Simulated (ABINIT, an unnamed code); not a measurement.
**AgBr (Fm-3m): third-order response**

Which lines does AgBr (Fm-3m) show in Raman and infrared spectra?

Method: DFT LDA, scalar-relativistic, plane waves, PseudoDojo norm-conserving pseudopotentials, in ABINIT 10.8.3.

This is a report of a sequence of runs, with most program output left out.

The database entry behind the starting cell differs from later determinations by our own check (about 0.6 % short of the room-temperature cell), so it need not match the best structure at ambient conditions.

### Step 1. Starting point

Symmetry: Fm-3m, No. 225, cubic system. The conventional cell has a = 5.584 Å, b = 5.584 Å, c = 5.584 Å, α = 90.00°, β = 90.00°, γ = 90.00°. Ag has 6 Br at 2.79 Å nearest. Br has 6 Ag at 2.79 Å nearest. Farther neighbours and most contacts between anions are not listed.

### Step 2. Relaxation

The harmonic expansion needs vanishing forces, and a free crystal bears no stress, so cell and atoms are brought to rest. Stress is more sensitive to the basis than forces are: the last 3 Ha under the cutoff are smoothed with ecutsm, and the cutoff is raised above that of the later runs.

The starting cell comes from a relaxation made beforehand in the unnamed code (LDA, PseudoDojo NC).

Input file relax.abi:

```
# relaxation
ionmov 2
optcell 2
dilatmx 1.08
ntime 40
tolmxf 1.0d-05
tolvrs 1.0d-14
prtwf 0
prtden 0
chksymtnons 0

# basis, mesh and filling
ecut 48.0
ecutsm 3.0
ngkpt 10 10 10
nshiftk 1
shiftk 0.0 0.0 0.0
istwfk *1
occopt 1
nband 13
nstep 100
diemac 9.0
prtebands 0
prtgsr 0

# cell and atoms
acell 3*1.0 Angstrom
rprim 
    0.0 2.791890183 2.791890183
    2.791890183 0.0 2.791890183
    2.791890183 2.791890183 0.0
ntypat 2
znucl 47 35
natom 2
typat 1 2
xred 
    0.0 0.0 0.0
    0.5 0.5 0.5
pp_dirpath "./pseudo"
pseudos "Ag.upf, Br.upf"
```

The run is started by

```sh
OMP_NUM_THREADS=1 mpirun -n 8 abinit relax.abi > relax.log
```

Little changed from the start: no atom moved by 0.005 Å and no cell edge by 0.1 %.

This step gave:

| Quantity | Value |
| --- | --- |
| volume per atom | 21.76 Å³ |
| pressure | 1.54e-6 GPa |

### Step 3. Self-consistent run for the response

The response is built on these wavefunctions, so the potential is converged far more tightly than an energy would need. The mesh is shifted off Γ, since shifted meshes converge sums over the zone faster.

Input file gs.abi:

```
# ground state
tolvrs 1.0d-16
prtden 1
prtwf 1

# basis, mesh and filling
ecut 39.0
ngkpt 8 8 8
nshiftk 4
shiftk 
    0.5 0.5 0.5
    0.5 0.0 0.0
    0.0 0.5 0.0
    0.0 0.0 0.5
istwfk *1
occopt 1
nband 13
nstep 100
diemac 9.0
prtebands 0
prtgsr 0

# cell and atoms
acell 3*1.0 Angstrom
rprim 
    0.0 2.791726477 2.791726477
    2.791726477 0.0 2.791726477
    2.791726477 2.791726477 0.0
ntypat 2
znucl 47 35
natom 2
typat 1 2
xred 
    0.0 0.0 0.0
    0.5 0.5 0.5
pp_dirpath "./pseudo"
pseudos "Ag.upf, Br.upf"
```

The run is started by

```sh
OMP_NUM_THREADS=1 mpirun -n 8 abinit gs.abi > gs.log
```

This step gave:

```yaml
pressure: -0.2697 GPa
```

The cell stands at -0.27 GPa: the relaxation ran with a smoothed and higher cutoff and on another k mesh.

### Step 4. The gap at rest

Empty bands on the ground state's density check that the gap assumed so far is there in this cell.

Input file gap.abi:

```
# empty bands on the ground state's density
iscf -2
getden_filepath "gso_DEN"
tolwfr 1.0d-12
nbdbuf 2
prtwf 0

# basis, mesh and filling
ecut 39.0
ngkpt 12 12 12
nshiftk 1
shiftk 0.0 0.0 0.0
istwfk *1
occopt 1
nband 17
nstep 100
diemac 9.0
prtebands 0
prtgsr 0

# cell and atoms
acell 3*1.0 Angstrom
rprim 
    0.0 2.791726477 2.791726477
    2.791726477 0.0 2.791726477
    2.791726477 2.791726477 0.0
ntypat 2
znucl 47 35
natom 2
typat 1 2
xred 
    0.0 0.0 0.0
    0.5 0.5 0.5
pp_dirpath "./pseudo"
pseudos "Ag.upf, Br.upf"
```

The run is started by

```sh
OMP_NUM_THREADS=1 mpirun -n 8 abinit gap.abi > gap.log
```

Numbers from this step:

| Quantity | Value |
| --- | --- |
| gap on the k-mesh | 0.3804 eV |

In this cell the gap on the mesh is 0.38 eV, indirect (smallest direct 2.6 eV), so fixed occupations hold.

### Step 5. Linear response at Γ

The derivative of the wavefunctions by k comes first, since the response to a field is built on it; then the field and the displacements that symmetry doesn't supply are solved at q = 0. By the 2n+1 theorem the first-order wavefunctions also give third derivatives: Raman tensors and the non-linear susceptibility.

It reads the wavefunctions written in step 3.

Input file dfpt_gamma.abi:

```
ndtset 3

# common to the responses
getwfk_filepath "gso_WFK"
kptopt 2
nqpt 1
qpt 0.0 0.0 0.0
asr 0
chneut 0

# d/dk
rfelfd1 2
rfdir1 1 1 1
iscf1 -3
tolwfr1 1.0d-20

# displacements, field
rfphon2 1
rfatpol2 1 2
rfdir2 1 1 1
rfelfd2 3
getddk2 1
tolvrs2 1.0d-10
prepanl2 1
prtden2 1

# third order
optdriver3 5
getden_filepath3 "gso_DEN"
get1den3 2
get1wf3 2
getddk3 1
d3e_pert1_elfd3 1
d3e_pert1_phon3 1
d3e_pert1_atpol3 1 2
d3e_pert1_dir3 1 1 1
d3e_pert2_elfd3 1
d3e_pert2_dir3 1 1 1
d3e_pert3_elfd3 1
d3e_pert3_dir3 1 1 1
usepead3 1
tolvrs3 1.0d-10

# basis, mesh and filling
ecut 39.0
ngkpt 8 8 8
nshiftk 4
shiftk 
    0.5 0.5 0.5
    0.5 0.0 0.0
    0.0 0.5 0.0
    0.0 0.0 0.5
istwfk *1
occopt 1
nband 13
nstep 100
diemac 9.0
prtebands 0
prtgsr 0

# cell and atoms
acell 3*1.0 Angstrom
rprim 
    0.0 2.791726477 2.791726477
    2.791726477 0.0 2.791726477
    2.791726477 2.791726477 0.0
ntypat 2
znucl 47 35
natom 2
typat 1 2
xred 
    0.0 0.0 0.0
    0.5 0.5 0.5
pp_dirpath "./pseudo"
pseudos "Ag.upf, Br.upf"
```

The run is started by

```sh
OMP_NUM_THREADS=1 mpirun -n 8 abinit dfpt_gamma.abi > dfpt_gamma.log
```

Read from the output:

```
miss of the charge sum rule                                       : 4.27e-4 e
largest acoustic frequency at the zone centre before the sum rule : 1.86 cm⁻¹
highest optical zone-centre mode (no LO-TO term)                  : 96.92 cm⁻¹
lowest optical zone-centre mode                                   : 96.92 cm⁻¹
mean high-frequency dielectric constant                           : 6.923
largest Born charge in size (third of the trace)                  : 1.510 e
```

Born charge (rows field, columns displacement), before the sum rule (e), principal values of the symmetric part by kind of site:

| atom | atoms with these values | low | middle | high | mean |
| --- | --- | --- | --- | --- | --- |
| Ag1 | 1 | 1.51 | 1.51 | 1.51 | 1.51 |
| Br2 | 1 | -1.51 | -1.51 | -1.51 | -1.51 |

In full for Ag1:

```
1.51 0.00 0.00
0.00 1.51 0.00
0.00 0.00 1.51
```

High-frequency dielectric tensor:

```
6.92 0.00 0.00
0.00 6.92 0.00
0.00 0.00 6.92
```

The acoustic modes at Γ come out as far as 1.9 cm⁻¹ from zero, where they should vanish, a small numerical error; the Born charges miss their sum rule by 4.3e-4 e, which is good.

### Step 6. Zone-centre analysis

anaddb reads the merged derivatives, imposes the acoustic sum rule and charge neutrality, and adds the LO-TO term along chosen directions.

Input file anaddb.abi:

```
ddb_filepath "gamma_DDB"
output_file "anaddb.abo"
outdata_prefix "anaddb"
asr 1
chneut 1
enunit 2
eivec 1
nph1l 1
qph1l 0.0 0.0 0.0 1.0
dieflag 1
nph2l 3
qph2l 
    1.0 0.0 0.0 0.0
    0.0 0.0 1.0 0.0
    1.0 1.0 1.0 0.0
nlflag 1
ramansr 1
alphon 1
prtmbm 1
```

Input file mrgddb.in:

```
gamma_DDB
merged
3
dfpt_gammao_DS2_DDB
dfpt_gammao_DS3_DDB
gso_DDB
```

The run is started by

```sh
mrgddb < mrgddb.in > mrgddb.log
OMP_NUM_THREADS=1 anaddb anaddb.abi > anaddb.log
```

Numbers from this step:

```yaml
highest_optical_zone_centre_mode_no_lo_to_term: 96.9 cm⁻¹
lowest_optical_zone_centre_mode: 96.9 cm⁻¹
mean_static_dielectric_constant: 12.90
highest_mode_moved_by_the_lo_to_term: 132.3 cm⁻¹
```

No LO-TO term; unit eigenvectors of the mass-weighted matrix, from anaddb's displacements. The modes at Γ (shares of kinetic energy by element, %):

| mode | frequency (cm⁻¹) | symmetry | Ag % | Br % |
| --- | --- | --- | --- | --- |
| 1 | 0.0 | acoustic | 57 | 43 |
| 2 | 0.0 | acoustic | 57 | 43 |
| 3 | 0.0 | acoustic | 57 | 43 |
| 4 | 96.9 | T1u | 43 | 57 |
| 5 | 96.9 | T1u | 43 | 57 |
| 6 | 96.9 | T1u | 43 | 57 |

Displacements in mode 4 (96.9 cm⁻¹), the largest set to 1:
```
Ag1  0.00  0.00  0.74
Br2  0.00  0.00 -1.00
```

Trace of the oscillator strength, degenerate modes summed. Lines of the infrared spectrum (strongest = 100):

| position (cm⁻¹) | lines merged | IR intensity, relative |
| --- | --- | --- |
| 97 | 3 | 100 |

Static dielectric tensor (ions relaxed, fixed cell):

```
12.90  0.00  0.00
 0.00 12.90  0.00
 0.00  0.00 12.90
```

The rule moves no optical mode by more than 0.1 cm⁻¹.

### Step 7. A second program

The same cell, potentials and cutoff go through another code, on another k mesh. Its k mesh is centred on Γ.

This step: DFT LDA, scalar-relativistic, plane waves, PseudoDojo norm-conserving pseudopotentials (unnamed code).

Input file input.yaml:

```yaml
crystal:
  lattice:
    - [0.0, 2.7917264771, 2.7917264771]
    - [2.7917264771, 0.0, 2.7917264771]
    - [2.7917264771, 2.7917264771, 0.0]
  atoms:
    - { symbol: Ag, position: [0.0, 0.0, 0.0] }
    - { symbol: Br, position: [0.5, 0.5, 0.5] }
kpoints:
  mp_grid: { grid: [12, 12, 12] }
hamiltonian:
  xc: lda
  pseudopotentials: { kind: nc, accuracy: standard }
scf:
  occupations: { method: fixed }
output:
  eigenvalues: true
basis:
  ecutwfc: 1061.244
phonons:
  method: dfpt
  dielectric: true
  rigid_motions: translations
  raman: true
```

The run is started by

```sh
dft run input.yaml --threads 8 --pin off --max-ram 16384MiB --backend cpu --events-out ev --progress --plain --runs-dir out
```

Run time: 76 s. Hardware: 8 threads; peak memory 2.3 GiB.

This step gave:

| Quantity | Value |
| --- | --- |
| sum-rule residual before enforcement | 1.31e-4 eV/Å² |
| miss of the charge sum rule | 5.79e-4 e |
| estimated error of the dielectric tensor | 0.01888 |
| estimated error of the Born charges | 0.02033 e |
| largest Born charge in size (third of the trace) | 1.509 e |

Transverse modes. Infrared lines, with heights relative to the strongest:

| position (cm⁻¹) | label | IR intensity ((D/Å)²/amu), degenerate modes summed, relative |
| --- | --- | --- |
| 97 | T1u | 100 |

### Step 8. The two compared: ABINIT PseudoDojo and the unnamed code, PseudoDojo

Worked out from the results:

| Quantity | Value |
| --- | --- |
| root-mean-square difference | 0 cm⁻¹ |
| largest difference | 0 cm⁻¹ |

Frequencies side by side, by row:

| q (reciprocal lattice) | mode | ABINIT PseudoDojo (cm⁻¹) | unnamed code, PseudoDojo (cm⁻¹) |
| --- | --- | --- | --- |
| 0 0 0 | 1 | 0 | 0 |
| 0 0 0 | 2 | 0 | 0 |
| 0 0 0 | 3 | 0 | 0 |
| 0 0 0 | 4 | 96.9 | 96.9 |
| 0 0 0 | 5 | 96.9 | 96.9 |
| 0 0 0 | 6 | 96.9 | 96.9 |

The two runs side by side. Further quantities:

| quantity | ABINIT PseudoDojo | unnamed code, PseudoDojo |
| --- | --- | --- |
| mean ε∞ | 6.923 | 6.923 |
| largest Born charge in size (e; the first before, the second after the charge sum rule) | 1.51 | 1.509 |
| summed IR intensity ((D/Å)²/amu) | 3.435 | 3.433 |
| summed Raman activity (Å⁴/amu) | 0 | 0 |

At the zone centre the largest difference (acoustic modes at Γ apart) is 0.01 % of the highest mode.

### Step 9. Results

```
space group after relaxation                                           : Fm-3m
volume per atom                                                        : 21.8 Å³
highest optical zone-centre mode (no LO-TO term)                       : 96.9 cm⁻¹
highest mode moved by the LO-TO term                                   : 132.3 cm⁻¹
mean high-frequency dielectric constant                                : 6.92
largest Born charge in size (third of the trace)                       : 1.51 e
mean static dielectric constant                                        : 12.9
imaginary optical modes at the zone centre (no q mesh in this session) : none
largest difference from the unnamed code, PseudoDojo                             : 0 cm⁻¹
```

No mode is Raman active in this structure; the strongest infrared line lies at 97 cm⁻¹. At the LDA level the optical modes of AgBr (Fm-3m) at the zone centre (no LO-TO term) lie at 97 cm⁻¹. Along the directions run, the highest mode that the macroscopic field moves lies at 132 cm⁻¹. Lattice motion raises the mean dielectric constant from 6.923 to 12.90. The Born charge of Ag is 1.510 e against a formal charge of +1: displacements drive charge along the bonds, a mark of mixed ionic and covalent bonding and of large LO-TO splittings. The Lyddane-Sachs-Teller relation holds: (ωLO/ωTO)² is 1.86 and ε₀/ε∞ is 1.86. ABINIT PseudoDojo and the unnamed code, PseudoDojo agree to 0.01 cm⁻¹ (0.01 % of the highest mode compared) on all solved modes but the acoustic ones at Γ, without the LO-TO term. These are harmonic frequencies at zero temperature: anharmonic shifts and linewidths and thermal expansion are left out. The unnamed code warns that the cutoff lies 9 % under the one recommended for these files; agreement at one cutoff is not convergence.

[Host names and launcher messages were left out of these logs when they were recorded.]

[Logs are printed without paths, hosts, clocks, repeated set-up lines and the standing remarks that a program may print on its own settings, such as how far it seeks lower states.]

[Hosts, paths, dates, database ids (printed as entryN), source tags and the programs' standing remarks are cut or masked in the printed files.]
